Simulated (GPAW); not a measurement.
## Angle-resolved view of monolayer T-CdCl2

Wanted: the bands by layer, the work function or ionisation potential, and valence spectra of monolayer T-CdCl2. Spin–orbit coupling is left out of the bands unless a step names it.

Program: GPAW 26.7.0. Level of theory: DFT, PBEsol, PAW datasets of GPAW, plane waves, scalar-relativistic. Results are calculated unless marked as measured.

### Step 1. Starting point

The cell holds 3 atoms: 2 Cl and 1 Cd. Its edges and angles: a = 3.850 Å, b = 3.850 Å, c = 17.910 Å, α = 90.0°, β = 90.0°, γ = 120.0°. It derives from CdCl2. How the cell was made: sheets cut from a layered crystal; 1 sheet. Regions: L1, 1 atom (1 Cl); L2, 1 atom (1 Cd); L3, 1 atom (1 Cl). Vacuum lies along c.

Coordinates:

```cif
data_structure
_symmetry_space_group_name_H-M 'P 1'
_symmetry_Int_Tables_number 1
_cell_length_a 3.8500
_cell_length_b 3.8500
_cell_length_c 17.9100
_cell_angle_alpha 90.000
_cell_angle_beta 90.000
_cell_angle_gamma 120.000
_cell_volume 229.90
loop_
_atom_site_label
_atom_site_type_symbol
_atom_site_fract_x
_atom_site_fract_y
_atom_site_fract_z
_atom_site_occupancy
Cl1 Cl 0.33333 0.66667 0.58124 1
Cd2 Cd 0.66667 0.33333 0.50000 1
Cl3 Cl 0.00000 0.00000 0.41876 1
```

### Step 2. Relaxing the atoms

Levels and vacuum steps follow bond lengths, so the atoms are relaxed first.

The input, run.py:

```python
import json
import numpy as np
from ase import Atoms
from ase.parallel import paropen
from gpaw import GPAW, PW, FermiDirac, Mixer, MixerDif, setup_paths
from ase.constraints import FixAtoms
from ase.optimize import BFGS

setup_paths.insert(0, '.')
atoms = Atoms(['Cl', 'Cd', 'Cl'],
              cell=[[3.85, 0.0, 0.0], [-1.925, 3.334198, 0.0], [0.0, 0.0, 17.91]],
              scaled_positions=[[0.333333, 0.666667, 0.58124], [0.666667, 0.333333, 0.5], [0.0, 0.0, 0.41876]],
              pbc=(True, True, True))
params = dict(mode=PW(420),
              xc='PBEsol',
              kpts={'size': (6, 6, 1), 'gamma': True},
              occupations=FermiDirac(0.02),
              nbands=-8,
              maxiter=200,
              txt='gs.txt',
              mixer=Mixer(0.05, 8, 80))
atoms.calc = calc = GPAW(**params)
opt = BFGS(atoms, trajectory='relax.traj', logfile='relax.log')
done = opt.run(fmax=0.03, steps=45)
atoms.get_potential_energy()
ef = calc.get_fermi_level()
nk, ns = len(calc.get_ibz_k_points()), calc.get_number_of_spins()
out = dict(free=atoms.get_potential_energy(force_consistent=True), ef=ef, nel=calc.get_number_of_electrons(), cell=atoms.cell[:], frac=atoms.get_scaled_positions(wrap=False),
           eig=[[calc.get_eigenvalues(k, s) for k in range(nk)] for s in range(ns)], forces=atoms.get_forces(apply_constraint=False), done=bool(done))
out['v'] = calc.get_electrostatic_potential().mean(axis=(0, 1))
with paropen('out.json', 'w') as f:
    json.dump(out, f, default=lambda a: a.tolist())
```

Started as:

```bash
$ gpaw-setup -f PBEsol Cl > setup.log
$ gpaw-setup -f PBEsol Cd > setup.log
$ OMP_NUM_THREADS=1 mpirun -n 4 gpaw python run.py > run.log
```

Numbers of over 12 decimals in the logs are rounded to 6 here.

The program printed:

```text
__  _  _
 | _ |_)|_||  |
 |__||  | ||/\| - 26.7.0

units:  Angstrom and eV
cores:  4
OpenMP: True

Versions:

Paths:

Git-hashes:

OMP_NUM_THREADS: 1

Environment variables:
  GPAW_CPUPY:          False
  GPAW_DEBUG:          False
  GPAW_MPI_BACKEND:    cgpaw
  GPAW_MPI_OPTIONS:    None
  GPAW_NO_C_EXTENSION: False
  GPAW_NO_GPU_MPI:     False
  GPAW_TRACE:          False
  GPAW_USE_GPUS:       False

Input parameters:
  mode=PW(ecut=420.0),
  kpts=MonkhorstPack(size=(6, 6, 1), gamma=True),
  maxiter=200,
  mixer=Pulay(name='pulay', nmaxold=8, beta=0.05, weight=80, sigma=0.015, g_ss=None),
  nbands=-8,
  occupations=Occupations(name='fermi-dirac', width=0.02, fixmagmom=False),
  xc=XC(name='PBEsol')

Diagonalizing LCAO Hamiltonian
Converting LCAO to pw mode

         Cl

             Cd

       Cl

Atoms  # Å, Bohr magnetons
|   | symbol |         x |        y |         z |    initial magnetic moments |
|---|--------|-----------|----------|-----------|-----------------------------|
| 0 |     Cl | -0.000002 | 2.222800 | 10.410008 | ( 0.0000,  0.0000,  0.0000) |
| 1 |     Cd |  1.925002 | 1.111398 |  8.955000 | ( 0.0000,  0.0000,  0.0000) |
| 2 |     Cl |  0.000000 | 0.000000 |  7.499992 | ( 0.0000,  0.0000,  0.0000) |

Unit cell  # Å
| periodic |         x |        y |         z |   lengths |     angles |
|----------|-----------|----------|-----------|-----------|------------|
|      yes |  3.850000 | 0.000000 |  0.000000 |  3.850000 |  90.000000 |
|      yes | -1.925000 | 3.334198 |  0.000000 |  3.850000 |  90.000000 |
|      yes |  0.000000 | 0.000000 | 17.910000 | 17.910000 | 119.999999 |

Number of symmetries: 1
Symmetry operations  # r_c * U_cc + t_c -> r_c
|   | kind |            matrix            |
|---|------|------------------------------|
| 0 |  E   |  1, 0, 0,  0, 1, 0,  0, 0, 1 |

BZ-sampling:
  Number of BZ points: 36
  Number of IBZ points: 20

  Monkhorst-Pack size: [6, 6, 1]
  Monkhorst-Pack shift: [0.083333, 0.083333, 0.0]

K-points  # in reciprocal-cell coordinates
|     |                                coordinates |     weight |
|-----|--------------------------------------------|------------|
|   0 | (  0.00000000,   0.00000000,   0.00000000) | 0.02777778 |
|   1 | (  0.00000000,   0.16666667,   0.00000000) | 0.05555556 |
|   2 | (  0.00000000,   0.33333333,   0.00000000) | 0.05555556 |
|   3 | (  0.00000000,   0.50000000,   0.00000000) | 0.02777778 |
|   4 | (  0.16666667,  -0.33333333,   0.00000000) | 0.05555556 |
|   5 | (  0.16666667,  -0.16666667,   0.00000000) | 0.05555556 |
|   6 | (  0.16666667,   0.00000000,   0.00000000) | 0.05555556 |
|   7 | (  0.16666667,   0.16666667,   0.00000000) | 0.05555556 |
|   8 | (  0.16666667,   0.33333333,   0.00000000) | 0.05555556 |
|   9 | (  0.16666667,   0.50000000,   0.00000000) | 0.05555556 |
| ... |                                            |            |
|  19 | (  0.50000000,   0.50000000,   0.00000000) | 0.02777778 |

Plane wave coefficients: 4527
Cutoff: 420.0 eV

Spin-components: 1 (collinear spins)
Bands:           21
Projectors:      16
Spin-degeneracy: 2
Datatype:        complex128

  Storage: CPU
  Wave functions: 30_313_920 bytes (7_578_480 per core)
  Projectors: 33_200_960 bytes (8_300_240 per core)

Parallelization:
  kpt:    4
  domain: 1
  band:   1

Density:
  Valence electrons: 26.0
  Components: 1
  Grid points: [20 20 90]
  Charge: 0.0  # |e|

Potential:
  Grid points: [20 20 90]

species:
  Cl:
    name:    Chlorine
    Z:       17.0
    valence: 7
    core:    10
    charge:  0.0  # [|e|]
    compensation charges:
      type: gauss
      rc: 0.25  # [Å]
      lmax: 2
    cutoffs:
      filter: 1.40  # [Å]
      core: 1.49  # [Å]
    projectors
    | kind |    occ | energy [eV] | rcut [Å] |
    |------|--------|-------------|----------|
    |   3s |  2.000 |     -20.615 |    0.794 |
    |   3p |  5.000 |      -8.561 |    0.794 |
    |    s |        |       6.597 |    0.794 |
    |    p |        |      18.651 |    0.794 |
    |    d |        |       0.000 |    0.794 |

    Using partial waves for Cl as LCAO basis

  Cd:
    name:    Cadmium
    Z:       48.0
    valence: 12
    core:    36
    charge:  0.0  # [|e|]
    compensation charges:
      type: gauss
      rc: 0.38  # [Å]
      lmax: 2
    cutoffs:
      filter: 2.12  # [Å]
      core: 2.62  # [Å]
    projectors
    | kind |    occ | energy [eV] | rcut [Å] |
    |------|--------|-------------|----------|
    |   5s |  2.000 |      -5.696 |    1.191 |
    |   5p |  0.000 |      -1.145 |    1.228 |
    |   4d | 10.000 |     -11.735 |    1.164 |
    |    s |        |      21.516 |    1.191 |
    |    p |        |      26.066 |    1.228 |
    |    d |        |      15.476 |    1.164 |

    Using partial waves for Cd as LCAO basis

Reference energy: -177174.518728  # eV

eigensolver:
  PPCG
  Converge bands: occupied
  niter=2

density mixing:
  Pulay-Mixer
  Linear mixing parameters: 0.05
  Old densities: 8
  Fourier metric: weight=80, sigma=0.015

occupation numbers:
  Fermi-Dirac:
    width: 0.0200  # eV

poisson solver:
  ecut: 3360.0  # eV

xc functional:
  name: PBEsol with 2 nearest neighbor stencil

Initialization done in: 2.801 s

convergence criteria:
- Maximum [total energy] change in last 3 cyles: 0.0005 eV / valence electron
- Maximum integral of absolute [dens]ity change: 0.0001 electrons / valence electron
- Maximum integral of absolute [eigenst]ate change: 4e-08 eV^2 / valence electron
maximum number of iterations: 200

SCF iterations
|iter     |     time |      energy | eigst |  dens |
|---------|----------|-------------|-------|-------|
|iter:   1|       0s |   -9.038606 | -0.66 |       |
|iter:   2|       1s |   -8.911207 | -1.94 | -1.22 |
|iter:   3|       2s |   -8.489964 | -1.49 | -1.26 |
|iter:   4|       3s |   -8.473512 | -2.34 | -1.54 |
|iter:   5|       3s |   -8.451141 | -2.46 | -1.63 |
|iter:   6|       4s |   -8.452385 | -3.97 | -2.16 |
|iter:   7|       5s |   -8.447896c| -2.95 | -2.11 |
|iter:   8|       6s |   -8.448031c| -4.68 | -2.80 |
|iter:   9|       6s |   -8.447761c| -5.12 | -2.80 |
|iter:  10|       7s |   -8.447787c| -5.72 | -3.29 |
|iter:  11|       8s |   -8.447760c| -5.06 | -3.28 |
|iter:  12|       9s |   -8.447744c| -5.93 | -3.54 |
|iter:  13|      10s |   -8.447744c| -7.08 | -4.23c|
|iter:  14|      10s |   -8.447744c| -7.52c| -4.28c|

Converged in 14 steps
SCF loop duration: 10.482 s (0.749 s/step)
Energy contributions relative to reference atoms: (reference = -177174.518728)

Energy contributions:
  Kinetic:          19.825296
  Coulomb:         -18.345315
[...]
|iter:   2|      12s |   -8.449688c| -6.13 | -3.19 |
|iter:   3|      13s |   -8.449523c| -4.79 | -3.26 |
|iter:   4|      14s |   -8.449523c| -6.56 | -3.65 |
|iter:   5|      14s |   -8.449505c| -6.20 | -3.67 |
|iter:   6|      15s |   -8.449501c| -6.50 | -3.72 |
|iter:   7|      16s |   -8.449499c| -6.66 | -3.85 |
|iter:   8|      17s |   -8.449499c| -7.73c| -4.56c|

Converged in 8 steps
SCF loop duration: 6.365 s (0.796 s/step)
Energy contributions relative to reference atoms: (reference = -177174.518728)

Energy contributions:
  Kinetic:          19.978355
  Coulomb:         -18.465560
  Zero:              0.091457
  External:          0.000000
  Xc:              -10.053751
  Entropy:          -0.000000
  Spinorbit:         0.000000
  ----------------------------
  Free energy:      -8.449499
  Extrapolated:     -8.449499

dipole moment: (8.273952, 11.883740, -0.000496)  # |e|*Ang

Fermi level: -2.763
Eigenvalues  # (at kpt = [0.000, 0.000, 0.000])
| band index |      eig [eV] | occ [0-2] |
|------------|---------------|-----------|
[...]
|        ... |               |           |
[...]
Gap: 3.862 eV
Transition (v -> c):
  (s=0, k=0, n=12, [0.00, 0.00, 0.00]) -> (s=0, k=0, n=13, [0.00, 0.00, 0.00])
No difference between direct/indirect transitions

Forces  # eV/Ang
|        x |        y |        z |
|----------|----------|----------|
|  0.00000 | -0.00001 | -0.25740 |  # Cl   0
| -0.00000 |  0.00000 |  0.00000 |  # Cd   1
|  0.00000 |  0.00000 |  0.25742 |  # Cl   2

Force computation time: 0.110  # s

         Cl

             Cd

       Cl

Atoms  # Å, Bohr magnetons
|   | symbol |         x |         y |         z |    initial magnetic moments |
|---|--------|-----------|-----------|-----------|-----------------------------|
| 0 |     Cl | -0.000001 |  2.222799 | 10.341524 | ( 0.0000,  0.0000,  0.0000) |
| 1 |     Cd |  1.925002 |  1.111398 |  8.955000 | ( 0.0000,  0.0000,  0.0000) |
| 2 |     Cl |  0.000001 | -0.000002 |  7.568478 | ( 0.0000,  0.0000,  0.0000) |

Unit cell  # Å
| periodic |         x |        y |         z |   lengths |     angles |
|----------|-----------|----------|-----------|-----------|------------|
|      yes |  3.850000 | 0.000000 |  0.000000 |  3.850000 |  90.000000 |
|      yes | -1.925000 | 3.334198 |  0.000000 |  3.850000 |  90.000000 |
|      yes |  0.000000 | 0.000000 | 17.910000 | 17.910000 | 119.999999 |

Initialization done in: 0.285 s

convergence criteria:
- Maximum [total energy] change in last 3 cyles: 0.0005 eV / valence electron
- Maximum integral of absolute [dens]ity change: 0.0001 electrons / valence electron
- Maximum integral of absolute [eigenst]ate change: 4e-08 eV^2 / valence electron
maximum number of iterations: 200

SCF iterations
|iter     |     time |      energy | eigst |  dens |
|---------|----------|-------------|-------|-------|
|iter:   1|      18s |   -8.530263 | -1.83 |       |
|iter:   2|      19s |   -8.516798 | -3.67 | -1.95 |
|iter:   3|      20s |   -8.464572 | -2.31 | -2.02 |
|iter:   4|      20s |   -8.464693 | -4.00 | -2.39 |
|iter:   5|      21s |   -8.463900c| -4.33 | -2.40 |
|iter:   6|      22s |   -8.461970c| -2.88 | -2.33 |
|iter:   7|      23s |   -8.457912c| -3.36 | -2.20 |
|iter:   8|      24s |   -8.456839c| -4.06 | -2.56 |
[...]
|iter:  13|      28s |   -8.456716c| -7.28 | -4.32c|
|iter:  14|      28s |   -8.456716c| -7.50c| -4.39c|

Converged in 14 steps
SCF loop duration: 10.795 s (0.771 s/step)
Energy contributions relative to reference atoms: (reference = -177174.518728)

Energy contributions:
  Kinetic:          23.224120
  Coulomb:         -21.039434
  Zero:              0.088177
  External:          0.000000
  Xc:              -10.729579
  Entropy:          -0.000000
  Spinorbit:         0.000000
  ----------------------------
  Free energy:      -8.456716
  Extrapolated:     -8.456716

dipole moment: (8.272458, 11.883729, -0.000174)  # |e|*Ang

Fermi level: -2.763
Eigenvalues  # (at kpt = [0.000, 0.000, 0.000])
| band index |      eig [eV] | occ [0-2] |
|------------|---------------|-----------|
[...]
|        ... |               |           |
[...]
Gap: 4.016 eV
Transition (v -> c):
  (s=0, k=0, n=12, [0.00, 0.00, 0.00]) -> (s=0, k=0, n=13, [0.00, 0.00, 0.00])
No difference between direct/indirect transitions

Forces  # eV/Ang
|        x |        y |        z |
|----------|----------|----------|
|  0.00001 | -0.00000 |  0.13013 |  # Cl   0
| -0.00000 | -0.00000 |  0.00025 |  # Cd   1
|  0.00000 |  0.00000 | -0.12969 |  # Cl   2

Force computation time: 0.101  # s

         Cl

             Cd

       Cl

Atoms  # Å, Bohr magnetons
|   | symbol |         x |         y |         z |    initial magnetic moments |
|---|--------|-----------|-----------|-----------|-----------------------------|
| 0 |     Cl | -0.000001 |  2.222800 | 10.363329 | ( 0.0000,  0.0000,  0.0000) |
| 1 |     Cd |  1.925002 |  1.111398 |  8.955002 | ( 0.0000,  0.0000,  0.0000) |
| 2 |     Cl |  0.000001 | -0.000002 |  7.546677 | ( 0.0000,  0.0000,  0.0000) |

Unit cell  # Å
| periodic |         x |        y |         z |   lengths |     angles |
|----------|-----------|----------|-----------|-----------|------------|
|      yes |  3.850000 | 0.000000 |  0.000000 |  3.850000 |  90.000000 |
|      yes | -1.925000 | 3.334198 |  0.000000 |  3.850000 |  90.000000 |
|      yes |  0.000000 | 0.000000 | 17.910000 | 17.910000 | 119.999999 |

Initialization done in: 0.280 s

convergence criteria:
- Maximum [total energy] change in last 3 cyles: 0.0005 eV / valence electron
- Maximum integral of absolute [dens]ity change: 0.0001 electrons / valence electron
- Maximum integral of absolute [eigenst]ate change: 4e-08 eV^2 / valence electron
maximum number of iterations: 200

SCF iterations
|iter     |     time |      energy | eigst |  dens |
|---------|----------|-------------|-------|-------|
|iter:   1|      29s |   -8.467794c| -2.75 |       |
|iter:   2|      30s |   -8.466336c| -4.60 | -2.43 |
|iter:   3|      31s |   -8.460687c| -3.27 | -2.49 |
|iter:   4|      32s |   -8.460688c| -5.03 | -2.87 |
|iter:   5|      32s |   -8.460125c| -4.74 | -2.89 |
|iter:   6|      33s |   -8.459932c| -4.67 | -2.89 |
|iter:   7|      34s |   -8.459834c| -5.18 | -3.07 |
|iter:   8|      35s |   -8.459834c| -5.90 | -3.72 |
|iter:   9|      35s |   -8.459831c| -5.81 | -3.74 |
|iter:  10|      36s |   -8.459830c| -7.53c| -4.05c|

Converged in 10 steps
SCF loop duration: 7.744 s (0.774 s/step)
Energy contributions relative to reference atoms: (reference = -177174.518728)

Energy contributions:
  Kinetic:          22.050212
  Coulomb:         -20.102867
  Zero:              0.089599
  External:          0.000000
  Xc:              -10.496775
  Entropy:          -0.000000
  Spinorbit:         0.000000
  ----------------------------
  Free energy:      -8.459830
  Extrapolated:     -8.459830

dipole moment: (8.273073, 11.883824, 0.000384)  # |e|*Ang

Fermi level: -2.763
Eigenvalues  # (at kpt = [0.000, 0.000, 0.000])
| band index |      eig [eV] | occ [0-2] |
|------------|---------------|-----------|
[...]
|        ... |               |           |
[...]
|         13 |        -1.005 |     0.000 |
|         14 |         1.096 |     0.000 |
|         15 |         2.639 |     0.000 |
|         16 |         2.794 |     0.000 |
|         17 |         3.668 |     0.000 |
|         18 |         4.134 |     0.000 |
|         19 |         4.134 |     0.000 |
|         20 |         4.745 |     0.000 |

Gap: 3.967 eV
Transition (v -> c):
  (s=0, k=0, n=12, [0.00, 0.00, 0.00]) -> (s=0, k=0, n=13, [0.00, 0.00, 0.00])
No difference between direct/indirect transitions

Forces  # eV/Ang
|        x |        y |        z |
|----------|----------|----------|
|  0.00001 | -0.00000 | -0.02399 |  # Cl   0
| -0.00000 | -0.00000 | -0.00003 |  # Cd   1
|  0.00000 |  0.00000 |  0.02372 |  # Cl   2

Force computation time: 0.109  # s
```

The job ended after 42 s (4 MPI ranks of Intel Xeon Platinum 8259CL at 2.50GHz (Skylake/Cascade Lake), shared host).

The steps of the relaxation:

```
step  energy less that of the first step (eV)  largest force (eV/Å)
   1                                   0.0000                0.2436
   2                                  -0.0018                0.2574
   3                                  -0.0090                0.1301
   4                                  -0.0121                0.0240
```

The atoms that moved most (Å):

| atom | dx | dy | dz | length |
| --- | --- | --- | --- | --- |
| Cl3 | 0.000 | 0.000 | 0.047 | 0.047 |
| Cl1 | 0.000 | 0.000 | -0.047 | 0.047 |

Final coordinates:

```xyz
3
Lattice="3.8500 0.0000 0.0000 -1.9250 3.3342 0.0000 0.0000 0.0000 17.9100" Properties=species:S:1:pos:R:3
Cl    0.0000    2.2228   10.3633
Cd    1.9250    1.1114    8.9550
Cl    0.0000    0.0000    7.5467
```

This step gave:

```yaml
free_energy: -8.460 eV
fermi_energy: -2.763 eV
gap_on_the_k_mesh: 3.967 eV
ionisation_potential_upper_face: 7.943 eV
upper_vacuum_level_less_the_lowest_empty_level_kohn_sham_affinity: 3.976 eV
ionisation_potential_lower_face: 7.943 eV
```

The relaxation ends 4.0 meV an atom lower, with a reported largest force of 0.024 eV/Å.

(Continued in part 2 of 2.)

[Logs are printed without paths, hosts, clocks, repeated set-up lines and the standing remarks that a program may print on its own settings, such as how far it seeks lower states.]

[Hosts, paths, dates, database ids (printed as entryN), source tags and the programs' standing remarks are cut or masked in the printed files.]

[Maps of the electrostatic potential energy from the unnamed code leave out the sawtooth potential of an applied field or a dipole correction, so their vacuum need not be flat; work functions include it.]
